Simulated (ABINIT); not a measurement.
# KBr (Pm-3m): G0W0 with ABINIT, start to end, part 3 of 3

How does a plane-wave GW calculation on KBr (Pm-3m) run from the first input to the gap?

ABINIT 10.8.3; LDA and many-body steps on it, plane waves. Known limits of the many-body steps: not at the basis limit; no spin-orbit coupling; coarse k mesh.

So far. Step 3 (Bands along the symmetry lines): The gap is 3.473 eV, as in the run before at this level. Step 4 (Empty states on the mesh, 2×2×2 mesh, 39 bands): On this mesh the gap is 3.473 eV.

### Step 5. Screening, 2×2×2 mesh, 35 bands, screening to 87.1 eV

The RPA dielectric matrix is built and inverted for each q.

This step: RPA screening on LDA, plane waves, norm-conserving pseudopotentials.

File run.abi:

```
acell 3*1.0 Angstrom
rprim 
  4.043499000000 0.000000000000 0.000000000000
  0.000000000000 4.043499000000 0.000000000000
  0.000000000000 0.000000000000 4.043499000000
ntypat 2
znucl 19 35
natom 2
typat 1 2
xred 
  0.000000000000 0.000000000000 0.000000000000
  0.500000000000 0.500000000000 0.500000000000
pp_dirpath "pseudos"
pseudos "K.upf, Br.upf"
ecut 32
ngkpt 2 2 2
nshiftk 1
shiftk 0 0 0
kptopt 1
chksymbreak 0
istwfk *1
occopt 1
irdwfk 1
optdriver 3
nband 35
ecuteps 3.2
inclvkb 2
awtr 1
symchi 1
indata_prefix "in"
outdata_prefix "out"
tmpdata_prefix "tmp"
```

The run is started by

```
$ OMP_NUM_THREADS=1 mpirun -n 4 abinit run.abi > log
```

Numbers of over 12 decimals in the logs are rounded to 6 here.

Log:

```text
.Version 10.8.3 of ABINIT. v10.8.2 released Aug 2026.

 Symmetries : space group Pm -3 m (#221); Bravais cP (primitive cubic)
[... echo of the input left out ...]
== DATASET  1 ==================================================================
-   mpi_nproc: 4, omp_nthreads: 1 (-1 if OMP is not activated)

--- !DatasetInfo
iteration_state: {dtset: 1, }
dimensions: {natom: 2, nkpt: 4, mband: 35, nsppol: 1, nspinor: 1, nspden: 1, mpw: 3900, }
cutoff_energies: {ecut:  32.0, pawecutdg:  -1.0, }
electrons: {nelect:   1.60000000E+01, charge:   0.00000000E+00, occopt:   1.00000000E+00, tsmear:   1.00000000E-02, }

 SCREENING: Calculation of the susceptibility and dielectric matrices

 Based on a program developped by R.W. Godby, V. Olevano, G. Onida, and L. Reining.
 Incorporated in ABINIT by V. Olevano, G.-M. Rignanese, and M. Torrent.
.Using double precision arithmetic ; gwpc =  8

[... cell and pseudopotentials left out ...]
--------------------------------------------------------------------------------

 ==== K-mesh for the wavefunctions ====
 Number of points in the irreducible wedge :     4
[... list of points left out ...]
 Together with 48 symmetry operations and time-reversal symmetry
 yields     8 points in the full Brillouin Zone.

 ==== Q-mesh for the screening function ====
 Number of points in the irreducible wedge :     4
[... list of points left out ...]
 Together with 48 symmetry operations and time-reversal symmetry
 yields     8 points in the full Brillouin Zone.

 setmesh: FFT mesh size selected  =    25x   25x   25
          total number of points  =        15625

 vcoul_init : cutoff-mode = AUXILIARY_FUNCTION
 q-points for optical limit:   1
     1)      0.000010    0.000020    0.000030

- screening: taking advantage of time-reversal symmetry
- Maximum band index for partially occupied states nbvw = 8
- Remaining bands to be divided among processors   nbcw = 27
- Number of bands treated by each node ~6

 Number of electrons calculated from density =   16.0000; Expected =   16.0000
 average of density, n =  0.035863
 r_s =    1.8811
 omega_plasma =   18.2676 [eV]

 calculating chi0 at frequencies [eV] :
  1    0.000000E+00    0.000000E+00
  2    0.000000E+00    1.826759E+01

--------------------------------------------------------------------------------
  q-point number  1        q = ( 0.000000, 0.000000, 0.000000) [r.l.u.]
--------------------------------------------------------------------------------
[... chi0 elements left out ...]
 For q-point:  0.000010 0.000020 0.000030
  dielectric constant =   3.7604
  dielectric constant without local fields =   4.4117

  Average fulfillment of the sum rule on Im[epsilon] for q-point    1 :     47.87  [%]
[... wings left out ...]
  q-point number  2        q = ( 0.500000, 0.000000, 0.000000) [r.l.u.]
--------------------------------------------------------------------------------
[... chi0 elements left out ...]
  Average fulfillment of the sum rule on Im[epsilon] for q-point    2 :     63.18  [%]

 [... 2 further q-points ...]
```

The job ended after 2.8 s (4 MPI ranks of Intel Xeon 6975P-C (Granite Rapids), shared host; peak memory 0.12 GiB).

This step gave:

```
ε∞ with local fields, on this mesh, along the program's q direction : 3.760
the same without local fields                                       : 4.412
plasma frequency                                                    : 18.27 eV
plane waves in the screening matrix                                 : 123
```

Local fields lower ε∞ by 15 %. On a Γ-centred mesh this coarse the value itself is usually too large, while a short band sum pulls it down.

### Step 6. Self-energy, 2×2×2 mesh, 35 bands, screening to 87.1 eV

The self-energy is evaluated for the states that the input lists, and the levels follow from it, in one-shot runs by the linearised quasiparticle equation.

This step: G0W0 on LDA, plane waves, norm-conserving pseudopotentials.

Changes to run.abi since step 5:

```diff
@@ -23,8 +23,17 @@
 irdwfk 1
-optdriver 3
+optdriver 4
 nband 35
+gwcalctyp 0
+ecutsigx 32
+symsigma 1
+nkptgw 2
+kptgw 
+  0.5000000000 0.5000000000 0.0000000000
+  0.0000000000 0.0000000000 0.0000000000
+bdgw 
+  6 10
+  6 11
 ecuteps 3.2
-inclvkb 2
-awtr 1
-symchi 1
+irdscr 1
+ppmodel 1
 indata_prefix "in"
```

Log:

```text
.Version 10.8.3 of ABINIT. v10.8.2 released Aug 2026.

 Symmetries : space group Pm -3 m (#221); Bravais cP (primitive cubic)
[... echo of the input left out ...]
== DATASET  1 ==================================================================
-   mpi_nproc: 4, omp_nthreads: 1 (-1 if OMP is not activated)

--- !DatasetInfo
iteration_state: {dtset: 1, }
dimensions: {natom: 2, nkpt: 4, mband: 35, nsppol: 1, nspinor: 1, nspden: 1, mpw: 3900, }
cutoff_energies: {ecut:  32.0, pawecutdg:  -1.0, }
electrons: {nelect:   1.60000000E+01, charge:   0.00000000E+00, occopt:   1.00000000E+00, tsmear:   1.00000000E-02, }

 SIGMA: Calculation of the GW corrections

 Based on a program developped by R.W. Godby, V. Olevano, G. Onida, and L. Reining.
 Incorporated in ABINIT by V. Olevano, G.-M. Rignanese, and M. Torrent.
.Using double precision arithmetic ; gwpc =  8

[... cell and pseudopotentials left out ...]
--------------------------------------------------------------------------------

 ==== K-mesh for the wavefunctions ====
 Number of points in the irreducible wedge :     4
[... list of points left out ...]
 Together with 48 symmetry operations and time-reversal symmetry
 yields     8 points in the full Brillouin Zone.

 ==== Q-mesh for screening function ====
 Number of points in the irreducible wedge :     4
[... list of points left out ...]
 Together with 48 symmetry operations and time-reversal symmetry
 yields     8 points in the full Brillouin Zone.

 vcoul_init : cutoff-mode = AUXILIARY_FUNCTION
 q-points for optical limit:   1
     1)      0.000010    0.000020    0.000030
 setmesh: FFT mesh size selected  =    40x   40x   40
          total number of points  =        64000

 Number of electrons calculated from density =   16.0000; Expected =   16.0000
 average of density, n =  0.035863
 r_s =    1.8811
 omega_plasma =   18.2676 [eV]

 === KS Band Gaps ===
  >>>> For spin  1
   Minimum direct gap =   3.7415 [eV], located at k-point      :   0.0000  0.0000  0.0000
   Fundamental gap    =   3.4734 [eV], Top of valence bands at :   0.5000  0.5000  0.0000
                                       Bottom of conduction at :   0.0000  0.0000  0.0000
 SIGMA fundamental parameters:
 PLASMON POLE MODEL  1
 number of plane-waves for SigmaX                 3887
 number of plane-waves for SigmaC and W            123
 number of plane-waves for wavefunctions          3887
 number of bands                                    35
 number of independent spin polarizations            1
 number of spinorial components                      1
 number of k-points in IBZ                           4
 number of q-points in IBZ                           4
 number of symmetry operations                      48
 number of k-points in BZ                            8
 number of q-points in BZ                            8
 number of frequencies for dSigma/dE                 9
 frequency step for dSigma/dE [eV]                0.25
 number of omega for Sigma on real axis              0
 max omega for Sigma on real axis  [eV]           0.00
 zcut for avoiding poles [eV]                     0.10

 EPSILON^-1 parameters (SCR file):
 dimension of the eps^-1 matrix on file            123
 dimension of the eps^-1 matrix used               123
 number of plane-waves for wavefunctions          3887
 number of bands                                    35
 number of q-points in IBZ                           4
 number of frequencies                               2
 number of real frequencies                          1
 number of imag frequencies                          1

 matrix elements of self-energy operator (all in [eV])

 Perturbative Calculation

--- !SelfEnergy_ee
iteration_state: {dtset: 1, }
kpoint     : [   0.500,    0.500,    0.000, ]
spin       : 1
KS_gap     :    4.912
QP_gap     :    7.278
Delta_QP_KS:    2.366
data: !SigmaeeData |
     Band     E0 <VxcDFT>   SigX SigC(E0)      Z dSigC/dE  Sig(E)    E-E0       E
        6  -0.485 -11.786 -15.596   2.559   0.790  -0.266 -12.774  -0.988  -1.473
        7  -0.485 -11.786 -15.596   2.559   0.790  -0.266 -12.774  -0.988  -1.473
        8   0.934 -12.877 -16.623   2.710   0.812  -0.231 -13.718  -0.841   0.093
        9   5.846  -7.855  -3.158  -2.902   0.849  -0.177  -6.330   1.525   7.371
       10   7.173  -9.021  -3.831  -2.882   0.844  -0.185  -7.073   1.948   9.121

--- !SelfEnergy_ee
iteration_state: {dtset: 1, }
kpoint     : [   0.000,    0.000,    0.000, ]
spin       : 1
KS_gap     :    3.741
QP_gap     :    5.995
Delta_QP_KS:    2.253
data: !SigmaeeData |
     Band     E0 <VxcDFT>   SigX SigC(E0)      Z dSigC/dE  Sig(E)    E-E0       E
        6   0.666 -12.659 -16.413   2.677   0.812  -0.232 -13.534  -0.875  -0.209
        7   0.666 -12.659 -16.413   2.677   0.812  -0.232 -13.534  -0.875  -0.209
        8   0.666 -12.659 -16.413   2.677   0.812  -0.232 -13.534  -0.875  -0.209
        9   4.407  -7.880  -3.262  -2.992   0.848  -0.180  -6.502   1.379   5.786
       10   6.528  -8.328  -3.363  -2.848   0.849  -0.178  -6.532   1.796   8.324
       11   6.528  -8.328  -3.363  -2.848   0.849  -0.178  -6.532   1.796   8.324

== END DATASET(S) ==============================================================
================================================================================

 -outvars: echo values of variables after computation  --------
           etotal      0.0000000000E+00
            nband          35
             nkpt           4
          spgroup         221
 [... the other variables as echoed above ...]

 Calculation completed.
```

The job ended after 3 s (4 MPI ranks; peak memory 0.14 GiB; 11 s of CPU time).

Numbers from this step:

```yaml
g0w0_gap_on_the_points_computed: 5.693 eV
starting_gap_on_the_mesh: 3.473 eV
k_of_the_valence_top: 0.5, 0.5, 0
k_of_the_conduction_bottom: 0, 0, 0
z_at_the_valence_top: 0.812
z_at_the_conduction_bottom: 0.848
least_direct_g0w0_gap_on_the_computed_points: 5.995 eV
```

The gap on the mesh goes from 3.47 eV to 5.69 eV, a correction of +2.22 eV.

Limits: finite bands, cutoff and mesh; no spin-orbit coupling; coarse k mesh. v1 is the top filled band, c1 the lowest empty one. Levels before and after the correction, in eV, zero at the valence-band top of each column:

|  | conduction bottom | valence top |
| --- | --- | --- |
| Kohn-Sham | 3.47 | 0.00 |
| G0W0 | 5.69 | 0.00 |

```
                       level  energy (eV)
Kohn-Sham  (0.5 0.5 0) v3-v2       -1.420
Kohn-Sham     (0.5 0.5 0) v1        0.000
Kohn-Sham     (0.5 0.5 0) c1        4.912
Kohn-Sham     (0.5 0.5 0) c2        6.239
Kohn-Sham            Γ v3-v1       -0.268
Kohn-Sham               Γ c1        3.473
Kohn-Sham            Γ c2-c3        5.593
     G0W0  (0.5 0.5 0) v3-v2       -1.566
     G0W0     (0.5 0.5 0) v1        0.000
     G0W0     (0.5 0.5 0) c1        7.278
     G0W0     (0.5 0.5 0) c2        9.028
     G0W0            Γ v3-v1       -0.302
     G0W0               Γ c1        5.693
     G0W0            Γ c2-c3        8.231
```

### Step 7. Where the time went

Times are wall times on 4 MPI ranks of Intel Xeon 6975P-C (Granite Rapids), shared host, good to a factor of about two.

```csv
step,time,share,memory (GiB)
ground state,8.3 s,27 %,0.35
bands along the symmetry lines,12 s,39 %,0.35
empty states on the mesh,4.6 s,15 %,0.32
screening,2.8 s,9 %,0.12
self-energy,3 s,10 %,0.14
```

### Step 8. Summary of results

| Item | Value |
| --- | --- |
| LDA gap | 3.47 eV, indirect |
| G0W0 gap on the mesh | 5.69 eV |
| GW settings | 2×2×2 mesh, 35 bands, screening to 87.1 eV, Godby-Needs plasmon pole |
| known limits | not at the basis limit; no spin-orbit coupling; coarse k mesh |

G0W0 moves the gap on the mesh from 3.47 eV to 5.69 eV (+2.22 eV), with Z of 0.81 and 0.85 at the edges. Local fields lower the RPA ε∞ on this mesh from 4.41 to 3.76; a Γ-centred mesh this coarse tends to raise both, most where the direct gap is narrow, while a short band sum lowers them. Only 2 of the mesh's irreducible points were corrected, so a valley elsewhere could overtake. Bands and cutoff are finite, so the gap is not at the basis limit. The miss can reach some tenths of an eV and take either sign; the mesh is an error of its own. In the G0W0 run levels were corrected at 2 k points alone, so a gap called «on the mesh» is the least over those, and an edge elsewhere would be missed. The 2×2×2 mesh is coarse for this cell, which bears on the long-range parts of exchange and screening. The many-body steps are scalar-relativistic: spin-orbit coupling is not in them.

[Paths, hosts, dates, memory and timing lines, banners, echoed tables and standing remarks are left out of the program output.]

[Logs are printed without paths, hosts, clocks, repeated set-up lines and the standing remarks that a program may print on its own settings, such as how far it seeks lower states.]

[Runs of the session that timed out or met a known fault of the program may be left out.]

[Hosts, paths, dates, database ids (printed as entryN), source tags and the programs' standing remarks are cut or masked in the printed files.]

[G0W0 gaps are taken among the corrected bands and points alone; a level outside them can change the order at an edge.]

[Where the unnamed code stands beside ABINIT at settings called matched, ABINIT's density can come from a denser mesh and the files from another edition; pairs whose starting gaps differed by over 0.03 eV were left out, so agreement reads better than it is.]
